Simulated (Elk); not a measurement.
# Collinear magnetic orders of CaMn2As2 with Elk

Aim: find out whether CaMn2As2 carries moments, and which collinear order costs least.

Program: Elk 11.2.3 (patched build). Level of theory: PBE; all-electron APW+lo, Dirac cores, scalar-relativistic bands. Results are calculated unless marked as measured.

### Step 1. The structure

It takes space group P-3m1 (No. 164, trigonal). The conventional cell has a = 4.000 Å, b = 4.000 Å, c = 6.996 Å, α = 90.00°, β = 90.00°, γ = 120.00°. Nearest to Ca lie 6 As at 2.99 Å. Mn has 4 As at 2.41 to 2.44 Å nearest. Nearest to As lie 4 Mn at 2.41 to 2.44 Å and 3 Ca at 2.99 Å. Farther neighbours are not listed.

Coordinates:

```cif
data_structure
_symmetry_space_group_name_H-M 'P-3m1'
_symmetry_Int_Tables_number 164
_cell_length_a 4.0003
_cell_length_b 4.0003
_cell_length_c 6.9955
_cell_angle_alpha 90.000
_cell_angle_beta 90.000
_cell_angle_gamma 120.000
_cell_volume 96.95
loop_
_atom_site_label
_atom_site_type_symbol
_atom_site_symmetry_multiplicity
_atom_site_Wyckoff_symbol
_atom_site_fract_x
_atom_site_fract_y
_atom_site_fract_z
_atom_site_occupancy
Ca1 Ca 1 a 0.00000 0.00000 0.00000 1
Mn1 Mn 2 d 0.33333 0.66667 0.61587 1
As1 As 2 d 0.66667 0.33333 0.72910 1
```

The cell comes from a database of computed structures and need not be the stable phase.

### Step 2. Order 1, typed as ferro ++

The parallel start comes first: it fits the smallest cell, keeps the most symmetry and shows whether parallel moments form.

The last three numbers of an atom's line are a seed field in its sphere. It points against the wanted moment and shrinks by the factor reducebf each loop.

Input file elk.in:

```
tasks
  0
  33
  73

xctype
  20

reducebf
  0.5

epsengy
  1e-05

maxscl
  100

rgkmax
  7.0

nempty
  12

swidth
  0.003

lmaxi
  3

spinpol
  .true.

sppath
  './'

avec
  7.55954268301 0.00000000000 0.00000000000
  -3.77977134160 6.54675600446 0.00000000000
  0.00000000000 0.00000000000 13.21964524523

atoms
  3
  'Ca.in'
  1
  0.0000000000 0.0000000000 0.0000000000   0.000000 0.000000 0.000000
  'Mn.in'
  2
  0.3333333300 0.6666666700 0.6158690000   0.000000 0.000000 -0.262500
  0.6666666700 0.3333333300 0.3841310000   0.000000 0.000000 -0.262500
  'As.in'
  2
  0.6666666700 0.3333333300 0.7290990000   0.000000 0.000000 0.000000
  0.3333333300 0.6666666700 0.2709010000   0.000000 0.000000 0.000000

ngridk
  8 8 4

plot3d
  0 0 0
  1 0 0
  0 1 0
  0 0 1
  21 21 35
```

Started as:

```sh
OMP_NUM_THREADS=2 elk
```

Numbers of over 12 decimals in the logs are rounded to 6 here.

The program printed:

```text
Warning(gndstate): core states of species 3 leak from the muffin-tin :   0.3479704218E-03

--- INFO.OUT ---
┌─────────────────────────┐
│ Elk code version 11.2.3 │
└─────────────────────────┘

All units are atomic (Hartree, Bohr, etc.)

┌─────────────────────────────────────────────────┐
│ Ground-state run starting from atomic densities │
└─────────────────────────────────────────────────┘

Lattice vectors :
   7.559542683       0.000000000       0.000000000
  -3.779771342       6.546756004       0.000000000
   0.000000000       0.000000000       13.21964525

Reciprocal lattice vectors :
  0.8311594458      0.4798701298      -0.000000000
   0.000000000      0.9597402596       0.000000000
   0.000000000      -0.000000000      0.4752915219

Unit cell volume      :    654.2466078
Brillouin zone volume :   0.3791387078

Muffin-tin inner radius fraction :   0.1000000000E-01

Nuclei treated as point charges

Species : 1 (Ca)
 parameters loaded from : Ca.in
 name : calcium
 nuclear charge    :   -20.00000000
 electronic charge :    20.00000000
 atomic mass :    73057.72475
 muffin-tin radius :    2.400000000
 number of radial points in muffin-tin :    993
 inner part over the whole radius :   0.9970789793E-02
 number on inner part of muffin-tin    :    698
 approximate nuclear radius :   0.6614485811E-04
 number of mesh points to nuclear radius :    321
 atomic positions (lattice), magnetic fields (Cartesian) :
  1 :   0.00000000  0.00000000  0.00000000    0.00000000  0.00000000  0.00000000

Species : 2 (Mn)
 parameters loaded from : Mn.in
 name : manganese
 nuclear charge    :   -25.00000000
 electronic charge :    25.00000000
 atomic mass :    100145.9370
 muffin-tin radius :    2.255177290
 number of radial points in muffin-tin :    993
 inner part over the whole radius :   0.9980764890E-02
 number on inner part of muffin-tin    :    699
 approximate nuclear radius :   0.7074591925E-04
 number of mesh points to nuclear radius :    331
 atomic positions (lattice), magnetic fields (Cartesian) :
  1 :   0.33333333 -0.33333333 -0.38413100    0.00000000  0.00000000 -0.26250000
  2 :  -0.33333333  0.33333333  0.38413100    0.00000000  0.00000000 -0.26250000

Species : 3 (As)
 parameters loaded from : As.in
 name : arsenic
 nuclear charge    :   -33.00000000
 electronic charge :    33.00000000
 atomic mass :    136573.7220
 muffin-tin radius :    2.255177290
 number of radial points in muffin-tin :    993
 inner part over the whole radius :   0.9886192923E-02
 number on inner part of muffin-tin    :    701
 approximate nuclear radius :   0.7712558785E-04
 number of mesh points to nuclear radius :    343
 atomic positions (lattice), magnetic fields (Cartesian) :
  1 :  -0.33333333  0.33333333 -0.27090100    0.00000000  0.00000000  0.00000000
  2 :   0.33333333 -0.33333333  0.27090100    0.00000000  0.00000000  0.00000000

Total number of atoms per unit cell :    5
Total muffin-tin volume :    250.0780833
 ratio of muffin-tin to unit cell volume :   0.3822382574

Spin treatment :
 spin-polarised
 global magnetic field (Cartesian) :    0.000000000       0.000000000       0.000000000
 collinear magnetisation in z-direction

Number of Bravais lattice symmetries :   24
Number of crystal symmetries         :   12
Crystal has inversion symmetry
Real symmetric eigensolver will be used

k-point grid :      8     8     4
k-point offset :    0.000000000       0.000000000       0.000000000
k-point set is reduced with full crystal symmetry group
Total number of k-points :       35

Muffin-tin radius times maximum |G+k| :    7.000000000
 using average radius
Maximum |G+k| for APW functions       :    3.064608292
Maximum (1/2)|G+k|²                   :    4.695911992
Maximum |G| for potential and density :    12.00000000
Constant for pseudocharge density :    7
 order of it for each species :   14  14  14
 order of it for pair densities of each species (exact exchange by exxq0 0: 14) :   11   9   9
Radial integration step length :    1

G-vector grid sizes :     30    30    54
Number of G-vectors :    19113

Maximum angular momentum used for
 APW functions            :    8
 outer part of muffin-tin :    6
 inner part of muffin-tin :    3

Total nuclear charge    :   -136.0000000
Total core charge       :    66.00000000
Total valence charge    :    70.00000000
Total excess charge     :    0.000000000
Total electronic charge :    136.0000000

Effective Wigner radius, rₛ :    1.047220143

Number of empty states         :     60
Total number of valence states :    192
Total number of core states    :     66

Third-order local-orbitals added for an l without core states : T
Total number of local-orbitals :     94

Exchange-correlation functional :     20     0     0
 Perdew-Burke-Ernzerhof, Phys. Rev. Lett. 77, 3865 (1996)
 gradient requirement :    1
 generalised gradient approximation (GGA)

Smearing type :    3
 Fermi-Dirac
Smearing width :   0.3000000000E-02
Effective electronic temperature (K) :    947.3250744

Mixing type :    3
 Broyden mixing, J. Phys. A: Math. Gen. 17, L317 (1984)

Kohn-Sham potential initialised from atomic data

┌──────────────────────────────┐
│ Self-consistent loop started │
└──────────────────────────────┘

┌─────────────────┐
│ Loop number : 1 │
└─────────────────┘

Energies :
 Fermi                       :     0.128913
 sum of occupied eigenvalues :     -4365.0062927346
 electron kinetic            :      7657.7283841626
 core electron kinetic       :      7009.7543109532
 Coulomb                     :     -14869.654585376
 Coulomb potential           :     -11600.600368441
 nuclear-nuclear             :     -990.21591542417
 electron-nuclear            :     -16184.347394653
 Hartree                     :      2304.9087247019
 Madelung                    :     -9069.3544011553
 xc potential                :     -421.90198251352
 xc effective B-field        :    -0.230763
 external B-field            :      0.000000
 exchange                    :     -302.67405534335
 correlation                 :     -6.347486
 electron entropic           :    -0.27022868587333E-02
 total energy                :     -7520.9504449589
 (external B-field energy excluded from total)

Density of states at Fermi energy :    87.39963632
 (states/Hartree/unit cell)

Estimated indirect band gap :   0.5105752660E-03
 from k-point 31 to k-point 35
Estimated direct band gap   :   0.4960194550E-02
 at k-point 25

Charges :
 core                        :    66.00000000
 valence                     :    70.00000000
 interstitial                :    7.882854905
 muffin-tins (core leakage)
  species : 1 (Ca)
   atom 1                    :    18.12713744     ( -0.1988742540E-06)
  species : 2 (Mn)
[...]
atom 2                    :    2.426609192
  species : 3 (As)
   atom 1                    :  -0.8743534756E-01
   atom 2                    :  -0.8743534756E-01
 total in muffin-tins        :    4.673075741
 total moment                :    4.809138047

┌─────────────────┐
│ Loop number : 2 │
└─────────────────┘

Energies :
 Fermi                       :     0.130998
 sum of occupied eigenvalues :     -4364.8147404132
 electron kinetic            :      7660.5751634620
 core electron kinetic       :      7011.2355643914
 Coulomb                     :     -14869.402573246
 Coulomb potential           :     -11601.115039367
 nuclear-nuclear             :     -990.21591542417
 electron-nuclear            :     -16183.320078033
 Hartree                     :      2304.1334202112
 Madelung                    :     -9068.8450535627
 xc potential                :     -424.06063628492
 xc effective B-field        :    -0.231476
 external B-field            :      0.000000
 exchange                    :     -302.63815039321
 correlation                 :     -6.347163
 electron entropic           :    -0.27409550645866E-02
 total energy                :     -7517.8154643263
 (external B-field energy excluded from total)

Density of states at Fermi energy :    88.83837157
 (states/Hartree/unit cell)

Estimated indirect band gap :   0.5885908560E-04
 from k-point 31 to k-point 10
Estimated direct band gap   :   0.4443426269E-02
 at k-point 25

Charges :
 core                        :    66.00000000
 valence                     :    70.00000000
 interstitial                :    7.910775024
 muffin-tins (core leakage)
  species : 1 (Ca)
   atom 1                    :    18.13397192     ( -0.1988731757E-06)
  species : 2 (Mn)
   atom 1                    :    23.82345836     ( -0.2210935310E-06)
   atom 2                    :    23.82345836     ( -0.2210935310E-06)
  species : 3 (As)
   atom 1                    :    31.15416816     (  0.3559568505E-03)
   atom 2                    :    31.15416816     (  0.3559568505E-03)
 total in muffin-tins        :    128.0892250
 total calculated charge     :    135.9987904
 total charge                :    136.0000000
 error                       :   0.1209604571E-02

Moments :
 interstitial                :   0.1406146550
 muffin-tins
  species : 1 (Ca)
   atom 1                    :  -0.5195505033E-02
  species : 2 (Mn)
   atom 1                    :    2.429901687
   atom 2                    :    2.429901687
  species : 3 (As)
   atom 1                    :  -0.8667024043E-01
   atom 2                    :  -0.8667024043E-01
 total in muffin-tins        :    4.681267388
 total moment                :    4.821882043

RMS change in Kohn-Sham potential (target) :    4.399724846     (  0.1000000000E-05)
Absolute change in total energy (target)   :    3.134980633     (  0.1000000000E-04)

[... loops 3 to 22 left out ...]

┌──────────────────┐
│ Loop number : 23 │
└──────────────────┘

Energies :
 Fermi                       :     0.241460
 sum of occupied eigenvalues :     -4351.6115445912
 electron kinetic            :      7655.8806351397
 core electron kinetic       :      7009.3756683757
 Coulomb                     :     -14867.174478942
 Coulomb potential           :     -11606.485903014
 nuclear-nuclear             :     -990.21591542417
 electron-nuclear            :     -16173.332075936
 Hartree                     :      2296.3735124187
 Madelung                    :     -9063.9315274349
 xc potential                :     -400.74314193462
 xc effective B-field        :    -0.263135
 external B-field            :      0.000000
 exchange                    :     -302.32630467165
 correlation                 :     -6.343368
 electron entropic           :    -0.29457687707344E-02
 total energy                :     -7519.9664621390
 (external B-field energy excluded from total)

Density of states at Fermi energy :    96.92724031
 (states/Hartree/unit cell)

Estimated indirect band gap :   0.1378318938E-02
 from k-point 32 to k-point 3
Estimated direct band gap   :   0.2077783160E-02
 at k-point 35

Charges :
 core                        :    66.00000000
 valence                     :    70.00000000
 interstitial                :    8.250410382
 muffin-tins (core leakage)
  species : 1 (Ca)
   atom 1                    :    18.19750562     ( -0.1987612848E-06)
  species : 2 (Mn)
   atom 1                    :    23.54152851     ( -0.2210935701E-06)
   atom 2                    :    23.54152851     ( -0.2210935701E-06)
  species : 3 (As)
   atom 1                    :    31.23451349     (  0.3479704239E-03)
   atom 2                    :    31.23451349     (  0.3479704239E-03)
 total in muffin-tins        :    127.7495896
 total calculated charge     :    135.9988328
 total charge                :    136.0000000
 error                       :   0.1167175491E-02

Moments :
 interstitial                :   0.2777713033
 muffin-tins
  species : 1 (Ca)
   atom 1                    :  -0.3441670956E-02
  species : 2 (Mn)
   atom 1                    :    2.569633746
   atom 2                    :    2.569633746
  species : 3 (As)
   atom 1                    :  -0.1043421167
   atom 2                    :  -0.1043421167
 total in muffin-tins        :    4.927141588
 total moment                :    5.204912892

RMS change in Kohn-Sham potential (target) :   0.7715607496E-07 (  0.1000000000E-05)
Absolute change in total energy (target)   :   0.8234027518E-05 (  0.1000000000E-04)

Convergence targets achieved

┌──────────────────┐
│ Loop number : 24 │
└──────────────────┘

Energies :
 Fermi                       :     0.241460
 sum of occupied eigenvalues :     -4351.6115458714
 electron kinetic            :      7655.8806358242
 core electron kinetic       :      7009.3756690995
 Coulomb                     :     -14867.174479351
 Coulomb potential           :     -11606.485900841
 nuclear-nuclear             :     -990.21591542417
 electron-nuclear            :     -16173.332079029
 Hartree                     :      2296.3735151023
 Madelung                    :     -9063.9315289306
 xc potential                :     -400.74314707274
 xc effective B-field        :    -0.263134
 external B-field            :      0.000000
 exchange                    :     -302.32630447573
 correlation                 :     -6.343368
 electron entropic           :    -0.29457678524294E-02
 total energy                :     -7519.9664617011
 (external B-field energy excluded from total)

Density of states at Fermi energy :    96.92724421
 (states/Hartree/unit cell)

Estimated indirect band gap :   0.1378357654E-02
 from k-point 32 to k-point 3
Estimated direct band gap   :   0.2077914679E-02
 at k-point 35

Charges :
 core                        :    66.00000000
 valence                     :    70.00000000
 interstitial                :    8.250410199
 muffin-tins (core leakage)
  species : 1 (Ca)
   atom 1                    :    18.19750561     ( -0.1987607323E-06)
  species : 2 (Mn)
   atom 1                    :    23.54152868     ( -0.2210932326E-06)
   atom 2                    :    23.54152868     ( -0.2210932326E-06)
  species : 3 (As)
   atom 1                    :    31.23451341     (  0.3479704218E-03)
   atom 2                    :    31.23451341     (  0.3479704218E-03)
 total in muffin-tins        :    127.7495898
 total calculated charge     :    135.9988328
 total charge                :    136.0000000
 error                       :   0.1167175660E-02

Moments :
 interstitial                :   0.2777734680
 muffin-tins
  species : 1 (Ca)
   atom 1                    :  -0.3440942336E-02
  species : 2 (Mn)
   atom 1                    :    2.569630924
   atom 2                    :    2.569630924
  species : 3 (As)
   atom 1                    :  -0.1043421830
   atom 2                    :  -0.1043421830
 total in muffin-tins        :    4.927136540
 total moment                :    5.204910008

┌──────────────────────────────┐
│ Self-consistent loop stopped │
└──────────────────────────────┘

Warning : core states of species 3 leak from the muffin-tin :   0.3479704218E-03

Wrote STATE.OUT
```

Run time: 11 min. Hardware: 2 threads of Arm Neoverse V2, shared host; peak memory 0.31 GiB; 21 min of CPU time.

Spin moment in the muffin-tin sphere by atom:

```tsv
atom	spin moment in the muffin-tin sphere (μB)
Ca1	0.00
Mn2	2.57
Mn3	2.57
As4	-0.10
As5	-0.10
```

This step gave:

```
density of states at the Fermi level : 3.562 states/eV/cell
moment between the spheres           : 0.2778 μB
magnetization                        : 5.205 μB
final state                          : ferromagnetic
```

After 24 cycles the largest moment stands at 2.57 μB.

[end of part 1 of 3]

[Logs and program files are shortened in this print: banners, set-up blocks, solver, clock and traceback lines can be left out without a mark of their own.]

[Logs are printed without paths, hosts, clocks, repeated set-up lines and the standing remarks that a program may print on its own settings, such as how far it seeks lower states.]

[Hosts, paths, dates, database ids (printed as entryN), source tags and the programs' standing remarks are cut or masked in the printed files.]

[Where a cell is said to come from a database of computed structures, the database is the Materials Project.]
